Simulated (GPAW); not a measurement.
Consider As on a B site (antisite) in BAs.

```
As B
1.0
     0.00000    4.77700    4.77700
     4.77700    0.00000    4.77700
     4.77700    4.77700    0.00000
As B
9 7
Direct
  0.37555 0.37560 0.37546
  0.37450 0.37641 0.87339
  0.37546 0.87351 0.37557
  0.87340 0.37639 0.37453
  0.42401 0.85871 0.85870
  0.85963 0.42106 0.85946
  0.85867 0.85876 0.42421
  0.85952 0.86245 0.85986
  0.00208 0.99926 0.00223
  0.00346 0.00424 0.49649
  0.00233 0.49898 0.00235
  0.49611 0.00427 0.00357
  0.00354 0.49630 0.49654
  0.49640 0.00370 0.49639
  0.49672 0.49618 0.00347
  0.50002 0.50003 0.50002
```

Absorber: atom 1, with 3 B at 2.05 Å and 1 B at 2.06 Å (tetrahedral; 3.9 Å from the defect atom). Method: GPAW, PBE, excited-electron core hole (neutral cell), 16-atom cell with 6.8 Å between holes, 4×4×4 k points, dipole transitions, Gaussian full width 2.14 eV up to 4 eV, rising linearly to 3.5 eV at 25 eV.

**Question.** What does the As K edge look like?

Main maxima up to 22 eV above the zero (height): 3.0 eV (1.59) and 13.6 eV (1.55). A K edge sees empty p states on the absorber. 

The As K spectrum (energy from the lowest empty level; intensity scaled to a mean of 1 over the first 20 eV):

```
E (eV)  intensity
  -2.0       0.01
  -1.5       0.04
  -1.0       0.10
  -0.5       0.24
   0.0       0.45
   0.5       0.72
   1.0       0.98
   1.5       1.22
   2.0       1.41
   2.5       1.54
   3.0       1.59
   3.5       1.55
   4.0       1.47
   4.5       1.36
   5.0       1.24
   5.5       1.13
   6.0       1.05
   6.5       1.03
   7.0       1.01
   7.5       0.97
   8.0       0.90
   8.5       0.82
   9.0       0.76
   9.5       0.75
  10.0       0.77
  10.5       0.82
  11.0       0.89
  11.5       1.00
  12.0       1.14
  12.5       1.30
  13.0       1.46
  13.5       1.54
  14.0       1.52
  14.5       1.36
  15.0       1.14
  15.5       0.89
  16.0       0.69
  16.5       0.56
  17.0       0.48
  17.5       0.45
  18.0       0.44
  18.5       0.44
  19.0       0.45
  19.5       0.47
  20.0       0.50
  20.5       0.53
  21.0       0.57
  21.5       0.61
  22.0       0.63
  22.5       0.64
  23.0       0.64
```

The script folds with a Gaussian, whereas the core hole's own line is a Lorentzian, so the onset is too steep and the first peak too high. The cell shows no gap over 0.35 eV; the host's own band filling, the defect's levels or the functional may be the cause. In so small a cell the defects form an ordered array, and no site is far from one.

Wall times of the underlying runs (GPAW, PBE, B7As9, 16 atoms, cutoff 400 eV), all on 4 MPI ranks of Arm Neoverse V1, shared host:

| run | k-mesh | spectrum's k-mesh | empty bands | core hole | wall time |
| --- | --- | --- | --- | --- | --- |
| SCF | 4×4×4 | – | – | – | 41 s |
| core-level spectrum | 3×3×3 | 4×4×4 | 104 | XCH | 1.8 min |

[Banner, clock and machine lines of the logs are left out without a mark of their own.]

[Logs are printed without paths, hosts, clocks, repeated set-up lines and the standing remarks that a program may print on its own settings, such as how far it seeks lower states.]

[Hosts, paths, dates, database ids (printed as entryN), source tags and the programs' standing remarks are cut or masked in the printed files.]

[Lists of maxima count a maximum above −3 eV only where it reaches 4 % of the highest in the window and stands out from its surroundings by 2 % of it (1.5 % where it reaches 55 %); shoulders and weaker maxima are passed over, and of the rest the first, up to two pre-edge ones and the few strongest are named.]
